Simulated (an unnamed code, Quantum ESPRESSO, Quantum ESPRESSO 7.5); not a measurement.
# Work function of Rh(110), 7 layers

How much energy does it take to lift an electron out of Rh(110), 7 layers, and how far do the settings matter?

Calculated with Quantum ESPRESSO 7.5; plane-wave DFT, PBE, GBRV ultrasoft pseudopotentials (cross-check by the unnamed code with PAW datasets).

Experimental background.

For Rh (clean (110) face), “Anisotropic work function of elemental crystals” (2019, arxiv:1902.07811) quotes earlier work: work function (clean (110) face) 4.86 eV.

### 1. The starting structure

The cell holds 7 atoms: 7 Rh. Cell: a = 3.800 Å, b = 2.687 Å, c = 24.061 Å, α = 90.0°, β = 90.0°, γ = 90.0°. It derives from Rh. Vacuum lies along c.

### 2. Relaxing the ions

BFGS moves the free atoms until their forces fall under forc_conv_thr; those flagged 0 0 0 are held.

relax.in

```
&control
  prefix = 'relax'
  outdir = './out'
  pseudo_dir = './pseudo'
  nstep = 40
  forc_conv_thr = 0.001
  calculation = 'relax'
/
&system
  ibrav = 0
  nat = 7
  ntyp = 1
  ecutwfc = 40
  ecutrho = 200
  occupations = 'smearing'
  smearing = 'mv'
  degauss = 0.02
/
&electrons
  conv_thr = 1e-07
  mixing_beta = 0.4
  electron_maxstep = 120
  mixing_mode = 'local-TF'
/
&ions
/
ATOMIC_SPECIES
  Rh  102.9055  rh_pbe_v1.4.uspp.F.UPF
CELL_PARAMETERS angstrom
  3.80000000000000 0.00000000000000 0.00000000000000
  0.00000000000000 2.68700576850888 0.00000000000000
  0.00000000000000 0.00000000000000 24.06101730552664
ATOMIC_POSITIONS crystal
  Rh  0.000000000000 0.000000000000 0.332488019871
  Rh  0.500000000000 0.500000000000 0.388325346581
  Rh  0.000000000000 0.000000000000 0.444162673290 0 0 0
  Rh  0.500000000000 0.500000000000 0.500000000000 0 0 0
  Rh  0.000000000000 0.000000000000 0.555837326710 0 0 0
  Rh  0.500000000000 0.500000000000 0.611674653419
  Rh  0.000000000000 0.000000000000 0.667511980129
K_POINTS automatic
  8 10 1 0 0 0
```

Run with:

```sh
OMP_NUM_THREADS=1 mpirun -n 8 pw.x -nk 4 -in relax.in > relax.out
```

The program printed:

```text
Program PWSCF v.7.5 starts
[citation notice left out]

     Parallel version (MPI & OpenMP), running on       8 processor cores
     Number of MPI processes:                 8
     Threads/MPI process:                     1

     MPI processes distributed on     1 nodes
[...]
Current dimensions of program PWSCF are:
     Max number of different atomic species (ntypx) = 10
     Max number of k-points (npk) =  40000
     Max angular momentum in pseudopotentials (lmaxx) =  4
     Message from routine setup:
     using ibrav=0 with symmetry is DISCOURAGED, use correct ibrav instead

     K-points division:     npool     =       4
     R & G space division:  proc/nbgrp/npool/nimage =       2
     Subspace diagonalization in iterative solution of the eigenvalue problem:
     a serial algorithm will be used

     Parallelization info
     --------------------
     sticks:   dense  smooth     PW     G-vecs:    dense   smooth      PW
     Min         289     230     69                39595    28308    4946
     Max         290     231     70                39616    28331    4947
     Sum         579     461    139                79211    56639    9893

     Using Slab Decomposition

     bravais-lattice index     =            0
     lattice parameter (alat)  =       7.1810  a.u.
     unit-cell volume          =    1657.9170 (a.u.)^3
     number of atoms/cell      =            7
     number of atomic types    =            1
     number of electrons       =       105.00
     number of Kohn-Sham states=           64
     kinetic-energy cutoff     =      40.0000  Ry
     charge density cutoff     =     200.0000  Ry
     scf convergence threshold =      1.0E-07
     mixing beta               =       0.4000
     number of iterations used =            8  local-TF  mixing
     energy convergence thresh.=      1.0E-04
     force convergence thresh. =      1.0E-03
     Exchange-correlation=  SLA  PW   PBX  PBC
                           (   1   4   3   4   0   0   0)
     nstep                     =           40

     celldm(1)=   7.180959  celldm(2)=   0.000000  celldm(3)=   0.000000
     celldm(4)=   0.000000  celldm(5)=   0.000000  celldm(6)=   0.000000

     crystal axes: (cart. coord. in units of alat)
               a(1) = (   1.000000   0.000000   0.000000 )
               a(2) = (   0.000000   0.707107   0.000000 )
               a(3) = (   0.000000   0.000000   6.331847 )

     reciprocal axes: (cart. coord. in units 2 pi/alat)
               b(1) = (  1.000000  0.000000  0.000000 )
               b(2) = (  0.000000  1.414214  0.000000 )
               b(3) = (  0.000000  0.000000  0.157932 )

     PseudoPot. # 1 for Rh read from file:
     ./pseudo/rh_pbe_v1.4.uspp.F.UPF
     Pseudo is Ultrasoft + core correction, Zval = 15.0
     Generated by new atomic code, or converted to UPF format
     Using radial grid of  969 points,  7 beta functions with:
                l(1) =   0
                l(2) =   0
                l(3) =   1
                l(4) =   1
                l(5) =   2
                l(6) =   2
                l(7) =   2
     Q(r) pseudized with  8 coefficients,  rinner =    1.200   1.200   1.200
                                                       1.200   1.200

     atomic species   valence    mass     pseudopotential
     Rh               15.00   102.90550     Rh( 1.00)

      8 Sym. Ops., with inversion, found

   Cartesian axes

     site n.     atom                  positions (alat units)
         1        Rh     tau(   1) = (   0.0000000   0.0000000   2.1052632  )
         2        Rh     tau(   2) = (   0.5000000   0.3535534   2.4588165  )
         3        Rh     tau(   3) = (   0.0000000   0.0000000   2.8123699  )
         4        Rh     tau(   4) = (   0.5000000   0.3535534   3.1659233  )
         5        Rh     tau(   5) = (   0.0000000   0.0000000   3.5194767  )
         6        Rh     tau(   6) = (   0.5000000   0.3535534   3.8730301  )
         7        Rh     tau(   7) = (   0.0000000   0.0000000   4.2265835  )

     number of k points=    30  Marzari-Vanderbilt smearing, width (Ry)=  0.0200
                       cart. coord. in units 2pi/alat
        k(    1) = (   0.0000000   0.0000000   0.0000000), wk =   0.0250000
        k(    2) = (   0.0000000   0.1414214   0.0000000), wk =   0.0500000
        k(    3) = (   0.0000000   0.2828427   0.0000000), wk =   0.0500000
        k(    4) = (   0.0000000   0.4242641   0.0000000), wk =   0.0500000
        k(    5) = (   0.0000000   0.5656854   0.0000000), wk =   0.0500000
        k(    6) = (   0.0000000  -0.7071068   0.0000000), wk =   0.0250000
        k(    7) = (   0.1250000   0.0000000   0.0000000), wk =   0.0500000
        k(    8) = (   0.1250000   0.1414214   0.0000000), wk =   0.1000000
        k(    9) = (   0.1250000   0.2828427   0.0000000), wk =   0.1000000
        k(   10) = (   0.1250000   0.4242641   0.0000000), wk =   0.1000000
[...]
k(   30) = (  -0.5000000  -0.7071068   0.0000000), wk =   0.0250000

     Dense  grid:    79211 G-vectors     FFT dimensions: (  36,  24, 216)

     Smooth grid:    56639 G-vectors     FFT dimensions: (  30,  24, 192)

     Estimated max dynamical RAM per process >     111.32 MB

     Estimated total dynamical RAM >     832.56 MB

     Initial potential from superposition of free atoms

     starting charge     101.4993, renormalised to     105.0000

     negative rho (up, down):  4.079E-01 0.000E+00
     Starting wfcs are   84 randomized atomic wfcs

     total cpu time spent up to now is        1.8 secs

     per-process dynamical memory:    64.6 Mb

     Self-consistent Calculation

     iteration #  1     ecut=    40.00 Ry     beta= 0.40
     Davidson diagonalization with overlap
     ethr =  1.00E-02,  avg # of iterations =  4.3

     negative rho (up, down):  4.182E-01 0.000E+00

     total cpu time spent up to now is        6.3 secs

     total energy              =   -1198.34217802 Ry
     estimated scf accuracy    <       5.13752074 Ry

     iteration #  2     ecut=    40.00 Ry     beta= 0.40
[...]
negative rho (up, down):  4.267E-01 0.000E+00

[...]
total energy              =   -1198.08510389 Ry
     estimated scf accuracy    <       1.32898868 Ry

     iteration #  3     ecut=    40.00 Ry     beta= 0.40
[...]
negative rho (up, down):  4.323E-01 0.000E+00

[...]
total energy              =   -1198.13251938 Ry
     estimated scf accuracy    <       0.31615627 Ry

[...]
atom    6 type  1   force =     0.00000000    0.00000000    0.01315203
     atom    7 type  1   force =     0.00000000    0.00000000   -0.01285062

     Total force =     0.026004     Total SCF correction =     0.000362
     Energy error            =      1.8E-03 Ry
     Gradient error          =      1.3E-02 Ry/Bohr

     number of scf cycles    =   3
     number of bfgs steps    =   2

     energy             old  =   -1198.1739261827 Ry
     energy             new  =   -1198.1757190719 Ry

     CASE: energy            _new < energy            _old

     new trust radius        =       0.0416970207 bohr
     new conv_thr            =       0.0000000132 Ry

ATOMIC_POSITIONS (crystal)
Rh               0.0000000000        0.0000000000        0.3345602525
Rh               0.5000000000        0.5000000000        0.3862505968
Rh               0.0000000000        0.0000000000        0.4441626733    0   0   0
Rh               0.5000000000        0.5000000000        0.5000000000    0   0   0
Rh               0.0000000000        0.0000000000        0.5558373267    0   0   0
Rh               0.5000000000        0.5000000000        0.6137494032
Rh               0.0000000000        0.0000000000        0.6654397475

[...]
NEW-OLD atomic charge density approx. for the potential

     negative rho (up, down):  4.154E-01 0.000E+00

     total cpu time spent up to now is      134.9 secs

     per-process dynamical memory:    81.6 Mb

     Self-consistent Calculation

     iteration #  1     ecut=    40.00 Ry     beta= 0.40
     Davidson diagonalization with overlap
     ethr =  1.00E-06,  avg # of iterations =  7.6

     negative rho (up, down):  4.155E-01 0.000E+00

     total cpu time spent up to now is      143.9 secs

     total energy              =   -1198.17680929 Ry
     estimated scf accuracy    <       0.00443557 Ry

[...]
iteration # 11     ecut=    40.00 Ry     beta= 0.40
[...]
negative rho (up, down):  4.158E-01 0.000E+00

[...]
End of self-consistent calculation

          k = 0.0000 0.0000 0.0000 (  7079 PWs)   bands (ev):

   -41.4698 -41.3784 -41.3597 -41.2473 -41.2210 -41.1684 -41.0931 -41.0517
   -41.0506 -41.0416 -40.9828 -40.9331 -40.9104 -40.8729 -40.8630 -40.5051
   -40.5050 -40.4773 -40.4772 -40.4658 -40.4583  -1.9695  -0.8181  -0.4809
    -0.0548   0.0695   0.5155   0.7897   0.8855   1.4593   1.7205   1.8987
     2.0763   2.2663   2.4073   2.5620   2.6539   2.6562   3.0266   3.0767
     3.1213   3.2015   3.7209   3.7693   3.8963   4.2910   4.3654   4.3911
     4.5625   4.6648   4.6794   4.8118   5.2524   5.4146   5.6397   5.8279
     5.9101   6.2247   6.3217   6.4729   8.0530   9.8112   9.8418   9.8877

          k = 0.0000 0.1414 0.0000 (  7073 PWs)   bands (ev):

   -41.4516 -41.3643 -41.3641 -41.2520 -41.2128 -41.1731 -41.1295 -41.0678
   -41.0522 -41.0506 -41.0114 -40.9517 -40.9222 -40.9020 -40.8822 -40.5136
   -40.5134 -40.5078 -40.5076 -40.4607 -40.4539  -1.7103  -0.5985  -0.2764
     0.0965   0.2841   0.6571   0.9818   1.0008   1.4455   1.6107   1.7766
     2.0271   2.0590   2.0808   2.1981   2.7146   2.7351   2.8946   2.9562
     3.2442   3.3598   3.7483   3.9019   4.0238   4.2433   4.2868   4.4039
     4.5194   4.6644   4.9041   4.9630   5.1092   5.5199   5.5585   5.7003
     5.7929   6.0842   6.4357   6.4723   8.2193   9.9934  10.0522  11.3265

          k = 0.0000 0.2828 0.0000 (  7088 PWs)   bands (ev):

   -41.3998 -41.3851 -41.3252 -41.2843 -41.2152 -41.2048 -41.1912 -41.1112
   -41.0857 -41.0716 -41.0553 -41.0081 -40.9824 -40.9315 -40.9107 -40.6054
   -40.6044 -40.5149 -40.5149 -40.4489 -40.4435  -1.0135  -0.1365   0.1439
     0.4887   0.5580   0.6250   0.8792   1.0370   1.2990   1.4640   1.5342
     1.6661   1.7104   2.3383   2.3383   2.6949   2.7519   3.0993   3.2134
     3.4266   3.5101   3.5104   3.7519   4.0569   4.2652   4.3954   4.5358
     4.7828   4.8988   4.9899   4.9949   5.1251   5.4036   5.4261   5.7245
     5.7669   6.3542   6.4370   6.8899   8.7195  10.5210  10.6757  11.9221

          k = 0.0000 0.4243 0.0000 (  7052 PWs)   bands (ev):

   -41.4343 -41.3576 -41.3227 -41.3138 -41.2948 -41.2690 -41.2031 -41.1637
   -41.1168 -41.1103 -41.0662 -41.0486 -41.0228 -40.9592 -40.9479 -40.7087
   -40.7057 -40.5242 -40.5242 -40.4362 -40.4318  -0.1403  -0.0008   0.0141
     0.3246   0.3554   0.4788   0.5769   0.9527   1.1655   1.2611   1.5860
     1.6566   1.7624   2.2324   2.2889   2.8156   2.9915   3.3767   3.4731
     3.7940   3.9339   4.1467   4.2652   4.4332   4.6026   4.6215   4.6642
     4.8671   5.1781   5.3404   5.4581   5.5388   5.6036   5.6215   5.8879
     6.0558   6.2508   6.4760   7.5387   9.4876  11.2958  11.6874  12.7467

          k = 0.0000 0.5657 0.0000 (  7126 PWs)   bands (ev):

   -41.4922 -41.4267 -41.3886 -41.3830 -41.3225 -41.2341 -41.2088 -41.1409
   -41.1362 -41.0909 -41.0893 -41.0705 -41.0496 -41.0249 -40.9719 -40.7785
   -40.7721 -40.5324 -40.5324 -40.4267 -40.4231  -0.4019  -0.2465  -0.0601
     0.0894   0.2314   0.4479   0.5492   0.8131   0.9192   1.3367   1.5625
     1.8326   1.8761   1.8960   2.2924   2.7243   2.7882   3.4710   3.8721
     4.1956   4.2480   4.4735   4.5247   5.0188   5.0204   5.2945   5.2945
     5.6136   5.6934   5.7811   5.8378   5.8683   5.9325   6.3739   6.4125
     6.7329   6.8102   6.9113   8.3673  10.1577  10.9779  11.2857  12.2864

          k = 0.0000-0.7071 0.0000 (  7130 PWs)   bands (ev):

   -41.5174 -41.4508 -41.4294 -41.3917 -41.3865 -41.1739 -41.1724 -41.1399
   -41.1325 -41.1115 -41.0861 -41.0759 -41.0741 -41.0633 -40.9846 -40.8002
   -40.7923 -40.5356 -40.5356 -40.4232 -40.4198  -0.5455  -0.3730  -0.1963
    -0.0491   0.1780   0.4069   0.5097   0.6867   1.1854   1.2114   1.6318
     1.7455   1.8650   2.0076   2.0994   2.6087   2.9961   3.3991   3.8231
     4.2529   4.5989   4.7080   4.8775   5.1029   5.1154   5.2137   5.5552
     5.7148   5.7930   5.8015   5.9822   6.0393   6.2593   6.3408   6.4811
     8.6371   8.7728   8.8096   8.9751   9.0321   9.1327   9.1479  11.8840

[...]
the Fermi energy is     5.5148 ev

!    total energy              =   -1198.17716408 Ry
     estimated scf accuracy    <          3.9E-09 Ry
     smearing contrib. (-TS)   =      -0.00182712 Ry
     internal energy E=F+TS    =   -1198.17533696 Ry

     The total energy is F=E-TS. E is the sum of the following terms:
     one-electron contribution =  -10922.45198469 Ry
     hartree contribution      =    5496.19341879 Ry
     xc contribution           =    -209.41750393 Ry
     ewald contribution        =    4437.50073287 Ry

     convergence has been achieved in   9 iterations

     negative rho (up, down):  4.171E-01 0.000E+00

     Forces acting on atoms (cartesian axes, Ry/au):

     atom    1 type  1   force =     0.00000000    0.00000000   -0.00120751
     atom    2 type  1   force =     0.00000000    0.00000000   -0.00111636
     atom    3 type  1   force =     0.00000000    0.00000000    0.00158425
     atom    4 type  1   force =     0.00000000    0.00000000    0.00000000
     atom    5 type  1   force =     0.00000000    0.00000000   -0.00158425
     atom    6 type  1   force =     0.00000000    0.00000000    0.00111636
     atom    7 type  1   force =     0.00000000    0.00000000    0.00120751

     Total force =     0.002326     Total SCF correction =     0.000360
     SCF correction compared to forces is large: reduce conv_thr to get better values
     Energy error            =      9.6E-05 Ry
     Gradient error          =      1.2E-03 Ry/Bohr

     number of scf cycles    =   5
     number of bfgs steps    =   4

     energy             old  =   -1198.1770677676 Ry
     energy             new  =   -1198.1771640777 Ry

     CASE: energy            _new < energy            _old

     new trust radius        =       0.0015544468 bohr
     new conv_thr            =       0.0000000010 Ry

ATOMIC_POSITIONS (crystal)
Rh               0.0000000000        0.0000000000        0.33482361
```

Run time: 5.5 min. Hardware: 8 MPI ranks of Arm Neoverse V2, shared host; peak memory 1.2 GiB.

Step by step:

```tsv
step	energy less that of the first step (eV)	largest force (eV/Å)
1	0.0000	0.6497
2	-0.0306	0.5009
3	-0.0550	0.3382
4	-0.0733	0.1079
5	-0.0747	0.0310
6	-0.0747	0.0293
7	-0.0748	0.0257
8	-0.0749	0.0190
```

The atoms that moved most (Å):

```tsv
atom	dx	dy	dz	length
Rh2	0.000	0.000	-0.061	0.061
Rh6	0.000	0.000	0.061	0.061
Rh1	0.000	0.000	0.054	0.054
Rh7	0.000	0.000	-0.054	0.054
```

Final coordinates:

```cif
data_structure
_symmetry_space_group_name_H-M 'P 1'
_symmetry_Int_Tables_number 1
_cell_length_a 3.8000
_cell_length_b 2.6870
_cell_length_c 24.0610
_cell_angle_alpha 90.000
_cell_angle_beta 90.000
_cell_angle_gamma 90.000
_cell_volume 245.68
loop_
_atom_site_label
_atom_site_type_symbol
_atom_site_fract_x
_atom_site_fract_y
_atom_site_fract_z
_atom_site_occupancy
Rh1 Rh 0.00000 0.00000 0.33475 1
Rh2 Rh 0.50000 0.50000 0.38578 1
Rh3 Rh 0.00000 0.00000 0.44416 1
Rh4 Rh 0.50000 0.50000 0.50000 1
Rh5 Rh 0.00000 0.00000 0.55584 1
Rh6 Rh 0.50000 0.50000 0.61422 1
Rh7 Rh 0.00000 0.00000 0.66525 1
```

The relaxation lowers the energy by 11 meV an atom. On the free atoms the largest force ends at 0.019 eV/Å.

Read from the output:

```
free energy  : -16302.0311 eV
Fermi energy : 5.514 eV
```

(Part 1 of 6 ends here.)

[Logs are printed without paths, hosts, clocks, repeated set-up lines and the standing remarks that a program may print on its own settings, such as how far it seeks lower states.]

[Hosts, paths, dates, database ids (printed as entryN), source tags and the programs' standing remarks are cut or masked in the printed files.]

[Maps of the electrostatic potential energy from the unnamed code leave out the sawtooth potential of an applied field or a dipole correction, so their vacuum need not be flat; planar profiles and work functions include it.]
